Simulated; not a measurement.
# Preparing BaZrO3 (Pm-3m) as a host crystal

Before any defect goes in: BaZrO3 (Pm-3m) at rest, and how it screens a charge.

Method: plane-wave PAW DFT, LDA; relaxation of the host's cell and atoms, in the first sound run; inputs show where later runs differ.

Experimental background.

For BaZrO3, cubic perovskite (undoped submicron crystals from molten salt synthesis), “Excitation-Dependent Photoluminescence of BaZrO3:Eu3+ Crystals” (2022, pmc:9457899) gives, by XRD Rietveld refinement: lattice constant a (a, undoped) 4.1947 ± 0.0002 Å [submicron molten-salt powder; measurement temperature not stated].

“Broadband dielectric spectroscopy of Ba(Zr,Ti)O3: dynamics of relaxors and diffuse ferroelectrics” (2013, arxiv:1312.3131) quotes from earlier work for BaZrO3, cubic perovskite (ceramic, earlier study, 300 K): static dielectric constant (static permittivity) about 36 [polycrystalline ceramic; value quoted from the authors' earlier paper].

### 1. The starting structure

The structure is cubic, space group Pm-3m (No. 221). The conventional cell has a = 4.212 Å, b = 4.212 Å, c = 4.212 Å, α = 90.00°, β = 90.00°, γ = 90.00°. Nearest to Ba lie 12 O at 2.98 Å. Nearest to Zr lie 6 O at 2.11 Å. O has 2 Zr at 2.11 Å and 4 Ba at 2.98 Å nearest. Farther neighbours and most contacts between anions are not listed.

### 2. Host cell relaxation

Cell and atoms are relaxed together, until forces and stress fall under their thresholds.

cell/input.yaml

```yaml
crystal:
  lattice:
    - [4.2123872, 0.0, 0.0]
    - [0.0, 4.2123872, 0.0]
    - [0.0, 0.0, 4.2123872]
  atoms:
    - { symbol: Ba, position: [0.0, 0.0, 0.0] }
    - { symbol: Zr, position: [0.5, 0.5, 0.5] }
    - { symbol: O, position: [0.5, 0.0, 0.5] }
    - { symbol: O, position: [0.5, 0.5, 0.0] }
    - { symbol: O, position: [0.0, 0.5, 0.5] }
basis:
  ecutwfc: 420
  xc_grid: 2
hamiltonian:
  xc: lda
kpoints:
  mp_grid: { grid: [7, 7, 7] }
scf:
  occupations: { method: fixed }
  max_iter: 100
relax:
  f_tol: 0.005
  max_steps: 60
  cell: {}
output:
  forces: true
  stress: true
checkpoint:
  write: "../cell.run"
  compress: false
  write_wavefunctions: false
  write_every: 100000
```

Started as:

```bash
dft run input.yaml --threads 8 --pin off --max-ram 14131MiB --backend cpu --events-out ev --progress --plain --runs-dir out
```

Numbers of over 12 decimals in the logs are rounded to 6 here.

Output:

```text
[... repeated set-up lines and file paths are left out, and long positions are rounded to six places ...]
Engine: dft, aarch64-unknown-linux-gnu
Pseudopotentials: kind: paw
Pseudopotential: Ba, paw, valence charge 10, recommended cutoff 420 eV (normal), Ba.paw
Pseudopotential: Zr, paw, valence charge 12, recommended cutoff 420 eV (normal), Zr.paw
Pseudopotential: O, paw, valence charge 6, recommended cutoff 420 eV (normal), O.paw
Functional definition: SPW92
  exchange = slater_x
  correlation = pw_c
Crystal: 5 atoms, lattice volume = 74.745 Å³
Basis set: ecut = 420 eV, 1419 PW (Γ), exchange–correlation on 60×60×60 points (8 copies of the dense FFT grid, shifted against one another)
Bands: 25, of which v1, the nominal top of the filled ones, is band 20 counted from 1 (19 counted from 0)
Symmetry: 48 space group operations
Space group: Pm-3m (ITA 221), of the structure as read, at distance tolerance 4.2e-5 Å
k-points: 20 of 343
Non-local potential: Ba, projectors of the file, l = 0: 3, l = 1: 2, l = 2: 2, l = 3: 2
Non-local potential: Zr, projectors of the file, l = 0: 3, l = 1: 2, l = 2: 2, l = 3: 2
Non-local potential: O, projectors of the file, l = 0: 2, l = 1: 2, l = 2: 1
PAW form: soft (Blöchl's): semilocal exchange-correlation on the pseudo side does not see the compensation charge
PAW frozen core: Ba, regenerated for the run's functional, and the local potential with it (the file was generated under x = pbe(κ = 0.804, μ = 0.219515), c = pbe(β = 0.066725))
PAW frozen core: Zr, regenerated for the run's functional, and the local potential with it (the file was generated under x = pbe(κ = 0.804, μ = 0.219515), c = pbe(β = 0.066725))
PAW frozen core: O, regenerated for the run's functional, and the local potential with it (the file was generated under x = pbe(κ = 0.804, μ = 0.219515), c = pbe(β = 0.066725))
PAW one-centre angular grid: Ba, 194 points (default); XC on 64 Gauss nodes
PAW one-centre angular grid: Zr, 590 points (default); XC on 64 Gauss nodes
PAW one-centre angular grid: O, 110 points (default); XC on 64 Gauss nodes
Initial density: superposition of atomic densities (neutral atoms: chi_scale 0, normalization atom), corrected by the library's trained network
Initial wavefunctions: pseudopotential atomic-orbital guess
Functional: x = slater, c = lda
SCF iter   1: F=—  HF=-11532.356331 eV  |F-HF|=—  |Δ(HF+E_count)|=         —  Δρ=1.67e-2  dr2=1.97e-1  ethr=1.77e-3  ⟨swp⟩=4.5  Hψ=2152  notcnv=0  defer=43
preconditioner: auto → Resta (q_TF=auto, 2.458 Å⁻¹)  ε∞=3.8  [insulator: Δε(μ)=2.888 eV  Ē_g=15.838 eV  n_scr=18 (ndim 8)  ℏωp=26.5 eV  f_vac=0.000  ε∞_Penn≈3.8]
SCF iter   2: F=—  HF=-11532.314385 eV  |F-HF|=—  |Δ(HF+E_count)|=   4.19e-2  Δρ=6.53e-3  dr2=1.68e-2  ethr=4.93e-4  ⟨swp⟩=2.0  Hψ=936  notcnv=0  defer=50
SCF iter   3: F=—  HF=-11532.310113 eV  |F-HF|=—  |Δ(HF+E_count)|=   4.27e-3  Δρ=2.08e-3  dr2=1.71e-3  ethr=4.19e-5  ⟨swp⟩=2.2  Hψ=819  notcnv=0  defer=55
SCF iter   4: F=—  HF=-11532.309640 eV  |F-HF|=—  |Δ(HF+E_count)|=   4.72e-4  Δρ=2.02e-4  dr2=1.91e-5  ethr=4.28e-6  ⟨swp⟩=2.0  Hψ=852  notcnv=0  defer=55
SCF iter   5: F=—  HF=-11532.309642 eV  |F-HF|=—  |Δ(HF+E_count)|=   1.42e-6  Δρ=3.00e-5  dr2=6.78e-7  ethr=4.77e-8  ⟨swp⟩=2.1  Hψ=773  notcnv=0  defer=23
SCF iter   6: F=-11532.309642 eV  HF=-11532.309642 eV  |F-HF|=1.04e-8  |Δ(HF+E_count)|=   1.52e-7  Δρ=7.44e-6  dr2=4.37e-8  ethr=2.50e-10  ⟨swp⟩=5.3  Hψ=1870  notcnv=0
SCF 1 converged in 6 iterations: F = -11532.309642 eV  dr2 = 4.37e-8
  greatest PAW one-centre occupation: 0.997 electrons in one spin orbital (limit 2), on the Zr atom at site 1 (counted from 0), in its partial waves of l = 0
relax step   1: F+E_penalty+E_count = -11532.30964208 eV  Δ(F+E_penalty+E_count) = +0.000e0 eV  max|allowed force component| = 3.658e-29 eV/Å  Δτ_max = 0.0000 Å  P = -7.383 GPa  Ω = 74.745 Å³  (6 SCF iters, dr2 threshold 1.00e-7 eV, accepted)
[... the SCF cycles and remarks between the steps are left out from here to the last step ...]
relax step   2: F+E_penalty+E_count = -11532.38127552 eV  Δ(F+E_penalty+E_count) = -7.163e-2 eV  max|allowed force component| = 7.705e-30 eV/Å  Δτ_max = 0.0000 Å  P = +5.100 GPa  Ω = 69.545 Å³  energy of the carried Pulay correction = +2.208e-2 eV  (6 SCF iters, dr2 threshold 5.00e-7 eV, accepted)
relax step   3: F+E_penalty+E_count = -11532.40181527 eV  Δ(F+E_penalty+E_count) = -2.054e-2 eV  max|allowed force component| = 6.390e-30 eV/Å  Δτ_max = 0.0000 Å  P = -0.342 GPa  Ω = 71.579 Å³  energy of the carried Pulay correction = +1.326e-2 eV  (5 SCF iters, dr2 threshold 5.00e-7 eV, accepted)
relax step   4: F+E_penalty+E_count = -11532.40252289 eV  Δ(F+E_penalty+E_count) = -7.076e-4 eV  max|allowed force component| = 5.154e-29 eV/Å  Δτ_max = 0.0000 Å  P = -0.014 GPa  Ω = 71.448 Å³  energy of the carried Pulay correction = +1.382e-2 eV  (4 SCF iters, dr2 threshold 2.92e-7 eV, accepted)
relax step   5: F+E_penalty+E_count = -11532.39146657 eV  Δ(F+E_penalty+E_count) = +1.106e-2 eV  max|allowed force component| = 5.469e-29 eV/Å  Δτ_max = 0.0000 Å  P = -0.277 GPa  Ω = 71.448 Å³  stress off target by 2.77e-1 GPa  SCF on the basis re-selected at this cell (its energy is not comparable with the rows above)  (5 SCF iters)
relax step   6: F+E_penalty+E_count = -11532.39203286 eV  Δ(F+E_penalty+E_count) = -5.663e-4 eV  max|allowed force component| = 1.814e-30 eV/Å  Δτ_max = 0.0000 Å  P = -0.000 GPa  Ω = 71.337 Å³  energy of the carried Pulay correction = +4.703e-4 eV  (4 SCF iters, dr2 threshold 1.92e-7 eV, accepted)
iter 1 solved again at ethr=1.42e-7 eV; its pass at ethr=3.10e-3 eV (dr2=5.67e-5 eV) is discarded
SCF iter   1: F=—  HF=-11532.391448 eV  |F-HF|=—  |Δ(HF+E_count)|=         —  Δρ=1.93e-5  dr2=4.95e-8  ethr=1.42e-7  ⟨swp⟩=3.0  Hψ=3404  notcnv=0  defer=55
SCF iter   2: F=—  HF=-11532.391449 eV  |F-HF|=—  |Δ(HF+E_count)|=   7.19e-7  Δρ=9.06e-6  dr2=1.61e-8  ethr=1.24e-10  ⟨swp⟩=3.0  Hψ=1058  notcnv=0  defer=41
SCF iter   3: F=—  HF=-11532.391449 eV  |F-HF|=—  |Δ(HF+E_count)|=  5.62e-10  Δρ=3.36e-6  dr2=3.51e-9  ethr=4.04e-11  ⟨swp⟩=2.1  Hψ=684  notcnv=0  defer=41
SCF iter   4: F=—  HF=-11532.391449 eV  |F-HF|=—  |Δ(HF+E_count)|=  4.84e-10  Δρ=5.01e-7  dr2=1.89e-10  ethr=8.78e-12  ⟨swp⟩=2.0  Hψ=779  notcnv=0  defer=41
SCF iter   5: F=—  HF=-11532.391449 eV  |F-HF|=—  |Δ(HF+E_count)|=  2.73e-11  Δρ=4.71e-7  dr2=1.08e-10  ethr=1.00e-12  ⟨swp⟩=5.2  Hψ=2113  notcnv=0
SCF iter   6: F=-11532.391449 eV  HF=-11532.391449 eV  |F-HF|=1.09e-11  |Δ(HF+E_count)|=  2.55e-11  Δρ=1.95e-7  dr2=1.89e-11  ethr=1.00e-12  ⟨swp⟩=3.1  Hψ=1663  notcnv=0
SCF 7 converged in 6 iterations: F = -11532.391449 eV  dr2 = 1.89e-11
relax step   7: F+E_penalty+E_count = -11532.39144878 eV  Δ(F+E_penalty+E_count) = +5.841e-4 eV  max|allowed force component| = 4.667e-30 eV/Å  Δτ_max = 0.0000 Å  P = -0.006 GPa  Ω = 71.337 Å³  stress off target by 5.92e-3 GPa  SCF on the basis re-selected at this cell (its energy is not comparable with the rows above)  (6 SCF iters)
basis re-selected at this cell: Δ(F+E_penalty+E_count) = +5.841e-4 eV, ΔP = -0.006 GPa vs the last step (what re-selecting the basis moved, of the pressure what is left beyond the Pulay correction that the steps carried, after the strain that the cell walked [...]
SCF converged after 6 iterations
Free energy (F): -11532.391449 eV
Harris-Foulkes:  -11532.391449 eV  (|F-HF|=1.09e-11)
Internal energy: -11532.391449 eV  (E = F + TS)
E sigma→0 (E₀):  -11532.391449 eV
Fermi energy:    9.808743 eV
--- Per-component energies (eV) ---
  E_band       = -84.399133
  E_kinetic    = 1033.120675
  E_local      = -1909.490711  (includes V_loc(G=0)·N_el)
  E_nonlocal   = 289.155396
  E_hartree    = 673.199152
  E_xc         = -550.082186
  E_vxc        = -612.904243  (∫ρ·V_xc dr)
  E_paw        = -8346.906946  (= ΣΔE_a)
  E_vpaw       = -230.686399  (= ΣTr[D̂ρ^β])
  E_aug_tail   = 0.007652  (compensation charges beyond the density's cutoff)
  E_ewald      = -2722.338162
  E_core_change = 0.943681  (= ΣΔE_core)
  E_smearing   = -0.000000  (= −TS)
  E_closure    = 0.000000  (closes the sum)
  Σ components = -11532.391449   (vs F -11532.391449, Δ=0.00e0)
--- Forces (eV/Å), atoms counted from 1 ---
  atom   1  Ba     0.00000000     0.00000000    -0.00000000
  atom   2  Zr     0.00000000    -0.00000000     0.00000000
  atom   3  O     -0.00000000     0.00000000     0.00000000
  atom   4  O     -0.00000000    -0.00000000     0.00000000
  atom   5  O      0.00000000    -0.00000000    -0.00000000
  max |Σ_I F_I| component: 7.10e-30 eV/Å
--- Stress (GPa, compression-positive) ---
       -0.005917       0.000000       0.000000
        0.000000      -0.005917       0.000000
        0.000000       0.000000      -0.005917
  P = ⅓ Tr σ = -0.0059 GPa (-0.059 kbar)
--- Relaxed structure (5 steps of the walk, 5 accepted, 2 SCFs on fresh bases) ---
  F+E_penalty+E_count = -11532.39144878 eV   max|allowed force component| = 4.667e-30 eV/Å   (the final SCF, on the basis selected at the relaxed cell)
  cell:  # Å, volume = 71.3374 Å³
    - [4.147367, 0, 0]
    - [0, 4.147367, 0]
    - [0.0, 0, 4.147367]
  atoms:
    - { symbol: Ba, position: [0, 0, 0] }
    - { symbol: Zr, position: [0.5, 0.5, 0.5] }
    - { symbol: O, position: [0.5, 0, 0.5] }
    - { symbol: O, position: [0.5, 0.5, 0] }
    - { symbol: O, position: [0, 0.5, 0.5] }
```

It took 3.5 s on 8 threads of Arm Neoverse V1, shared host; peak memory 0.46 GiB.

The steps of the relaxation:

```
step  energy less that of the first step (eV)  largest force component (eV/Å)  pressure (GPa)  volume (Å³)
   1                                   0.0000                          0.0000           -7.38        74.75
   2                                  -0.0716                          0.0000            5.10        69.54
   3                                  -0.0922                          0.0000           -0.34        71.58
   4                                  -0.0929                          0.0000           -0.01        71.45
   5                                  -0.0818                          0.0000           -0.28        71.45
   6                                  -0.0824                          0.0000            0.00        71.34
  7*                                  -0.0818                          0.0000           -0.01        71.34
```

Relaxation steps marked * repeat the geometry before them on a plane-wave basis chosen anew for their cell, so energy and pressure can jump there. The log counts 2 steps on a newly chosen plane-wave basis, not all of them marked here; energy and pressure can jump at such steps.

The run keeps the 48 symmetry operations that it works with, so distortions that break them were not tested.

```
conventional cell, symmetrised  before  after  change
                         a (Å)   4.212  4.147  -1.5 %
                         b (Å)   4.212  4.147  -1.5 %
                         c (Å)   4.212  4.147  -1.5 %
              volume (Å³/atom)   14.95  14.27  -4.6 %
```

The relaxed structure:

```xyz
5
Lattice="4.1474 0.0000 0.0000 0.0000 4.1474 0.0000 0.0000 0.0000 4.1474" Properties=species:S:1:pos:R:3 pbc="T T T"
Ba    0.0000    0.0000    0.0000
Zr    2.0737    2.0737    2.0737
O     2.0737    0.0000    2.0737
O     2.0737    2.0737    0.0000
O     0.0000    2.0737    2.0737
```

Numbers from this step:

- pressure: -0.005917 GPa

The relaxation ends with a pressure of -0.01 GPa.

### 3. Dielectric tensors of the host

The response to a uniform electric field gives the electronic dielectric tensor.

This step: plane-wave PAW DFPT, PBEsol; dielectric tensors, Born charges and zone-centre modes of the host.

eps/input.yaml

```yaml
crystal:
  lattice:
    - [4.1473669238, 0.0, 0.0]
    - [0.0, 4.1473669238, 0.0]
    - [0.0, 0.0, 4.1473669238]
  atoms:
    - { symbol: Ba, position: [0.0, 0.0, 0.0] }
    - { symbol: Zr, position: [0.5, 0.5, 0.5] }
    - { symbol: O, position: [0.5, 0.0, 0.5] }
    - { symbol: O, position: [0.5, 0.5, 0.0] }
    - { symbol: O, position: [0.0, 0.5, 0.5] }
basis:
  ecutwfc: 420
hamiltonian:
  xc: pbesol
kpoints:
  mp_grid: { grid: [6, 6, 6] }
scf:
  occupations: { method: fixed }
  max_iter: 100
phonons:
  method: dfpt
  dielectric: true
  rigid_motions: translations
```

Output:

```text
[...]
Crystal: 5 atoms, lattice volume = 71.337 Å³
Basis set: ecut = 420 eV, 1365 PW (Γ), exchange–correlation on 60×60×60 points (8 copies of the dense FFT grid, shifted against one another)
Bands: 25, of which v1, the nominal top of the filled ones, is band 20 counted from 1 (19 counted from 0)
Symmetry: 48 space group operations
k-points: 80 of 216 (irreducible under 2 space group operations, time reversal used)
[...]
SCF iter   1: F=—  HF=-11683.009956 eV  |F-HF|=—  |Δ(HF+E_count)|=         —  Δρ=1.60e-2  dr2=1.57e-1  ethr=1.77e-3  ⟨swp⟩=4.5  Hψ=8657  notcnv=0  defer=161
[...]
SCF iter   8: F=-11682.971308 eV  HF=-11682.971308 eV  |F-HF|=3.64e-12  |Δ(HF+E_count)|=  7.17e-10  Δρ=1.29e-7  dr2=6.67e-12  ethr=1.00e-12  ⟨swp⟩=12.7  Hψ=15001  notcnv=0
SCF 1 converged in 8 iterations: F = -11682.971308 eV  dr2 = 6.67e-12
[...]
DFPT response loops at Γ: preconditioner auto → none (the input reference at scf.mixing.eps_inf says where Resta's filter doesn't serve); β = 0.50; Broyden in place of MSR1
── the response to a field inside a basis, on 6×6×6 k-points: an SCF that follows is theirs, and a resumed run solves both again ──
Bands: 21, of which v1, the nominal top of the filled ones, is band 20 counted from 1 (19 counted from 0)
k-points: 10 of 216
[...]
Eigensolver: Dense (10 Hₖ)
SCF iter   1: F=—  HF=-11682.970594 eV  |F-HF|=—  |Δ(HF+E_count)|=         —  Δρ=4.91e-4  dr2=3.00e-5  ethr=1.00e-1
[...]
SCF iter   4: F=-11682.970596 eV  HF=-11682.970596 eV  |F-HF|=3.70e-9  |Δ(HF+E_count)|=   3.89e-7  Δρ=4.20e-6  dr2=1.03e-8  ethr=2.92e-9
SCF 1 converged in 4 iterations: F = -11682.970596 eV  dr2 = 1.03e-8
[...]
SCF converged after 8 iterations
Free energy (F): -11682.971308 eV
[...]
Internal energy: -11682.971308 eV  (E = F + TS)
E sigma→0 (E₀):  -11682.971308 eV
Fermi energy:    10.095290 eV
[...]
--- Band table (eV; the first three rows and the last of 80) ---
[...]
[... further k-points left out ...]
--- Phonons (Γ-DFPT): 4 representative perturbations + reference, on 80 of 216 k-points (Σ response iterations 13) ---
  k mesh reduced under 2 symmetry operations, with k and −k counted as one. Each operation leaves every solved perturbation unchanged. A smaller set is not considered because the run solves the response to a homogeneous field
  ASR residual: 5.752e-5 → 0.000e0 eV/Å²; symmetrization residual: 3.745e-6 eV/Å²
  ASR residual per site (eV/Å²): 3.86e-5 5.75e-5 5.01e-5 5.01e-5 5.01e-5
  Γ frequencies (cm⁻¹): 0.00 0.00 0.00 98.30 98.30 98.30 167.49 167.49 167.49 189.71 189.71 189.71 534.20 534.20 534.20
  ε∞ (high-frequency dielectric tensor):
        4.934623     0.000000     0.000000
        0.000000     4.934623     0.000000
        0.000000     0.000000     4.934623
  ε⁰ (static dielectric tensor: ions relaxed, cell fixed):
       64.684049     0.000000     0.000000
        0.000000    64.684049    -0.000000
        0.000000    -0.000000    64.684049
  ε⁰ − ε∞ (ionic part):
       59.749426     0.000000     0.000000
        0.000000    59.749426    -0.000000
        0.000000    -0.000000    59.749426
  softest optical mode at Γ: 98.30 cm⁻¹; the repairs (sum rule, projections) moved no ω² at Γ by more than (1.34 cm⁻¹)²
  Born effective charges Z* (e; rows j = field, columns β = displacement):
    site 0:
         2.76128    0.00000   -0.00000
        -0.00000    2.76128   -0.00000
        -0.00000    0.00000    2.76128
    site 1:
         6.10140    0.00000    0.00000
         0.00000    6.10140   -0.00000
        -0.00000    0.00000    6.10140
    site 2:
        -2.03078   -0.00000    0.00000
        -0.00000   -4.80112    0.00000
         0.00000   -0.00000   -2.03078
    site 3:
        -2.03078   -0.00000    0.00000
        -0.00000   -2.03078   -0.00000
        -0.00000    0.00000   -4.80112
    site 4:
        -4.80112    0.00000    0.00000
         0.00000   -2.03078   -0.00000
        -0.00000    0.00000   -2.03078
  Z* charge neutrality: 1.144e-2 e pre-enforcement
  solved inside a basis spanned on kpoints, on 6×6×6 k-points, its susceptibility summed on 10×10×10: ε∞ is read to err by 1.6e-2, Z* by 3.4e-2 e (field_mesh: kpoints solves on kpoints); Z* is corrected for what the basis lacks
  optical modes at Γ without the LO–TO term, one row a degenerate level:
      ω (cm⁻¹)  modes    IR ((D/Å)²/amu)
         98.30      3            39.8739
        167.49      3             0.0000
        189.71      3            58.5542
        534.20      3            69.0600
  optical modes at Γ + LO–TO along q̂ = [1.0000, 0.0000, 0.0000]:
      ω (cm⁻¹)  modes    IR ((D/Å)²/amu)
         98.30      2            26.5826
        138.22      1             0.1250
        167.49      3             0.0000
        189.71      2            39.0361
        362.22      1             6.7740
        534.20      2            46.0400
        720.40      1            48.9303
  optical modes at Γ + LO–TO along q̂ = [0.0000, 1.0000, 0.0000]:
      ω (cm⁻¹)  modes    IR ((D/Å)²/amu)
         98.30      2            26.5826
        138.22      1             0.1250
        167.49      3             0.0000
        189.71      2            39.0361
        362.22      1             6.7740
        534.20      2            46.0400
        720.40      1            48.9303
  optical modes at Γ + LO–TO along q̂ = [0.0000, 0.0000, 1.0000]:
      ω (cm⁻¹)  modes    IR ((D/Å)²/amu)
         98.30      2            26.5826
        138.22      1             0.1250
        167.49      3             0.0000
        189.71      2            39.0361
        362.22      1             6.7740
        534.20      2            46.0400
        720.40      1            48.9303
```

Run time: 22 s. Hardware: 8 threads; peak memory 1 GiB; 2.5 min of CPU time.

Electronic dielectric tensor:

```
4.93 0.00 0.00
0.00 4.93 0.00
0.00 0.00 4.93
```

Static dielectric tensor:

```
64.68  0.00  0.00
 0.00 64.68  0.00
 0.00  0.00 64.68
```

The electronic dielectric tensor is isotropic, 4.93. The static dielectric tensor is isotropic, 64.68.

(Part 1 of 2 ends here.)

[Logs are printed without paths, hosts, clocks, repeated set-up lines and the standing remarks that a program may print on its own settings, such as how far it seeks lower states.]

[Hosts, paths, dates, database ids (printed as entryN), source tags and the programs' standing remarks are cut or masked in the printed files.]

[Runs of the host that timed out are not shown.]

[For some hosts the program warned that the k-mesh of the response run may be too coarse for force constants and the static dielectric constant; such warnings are not always shown.]
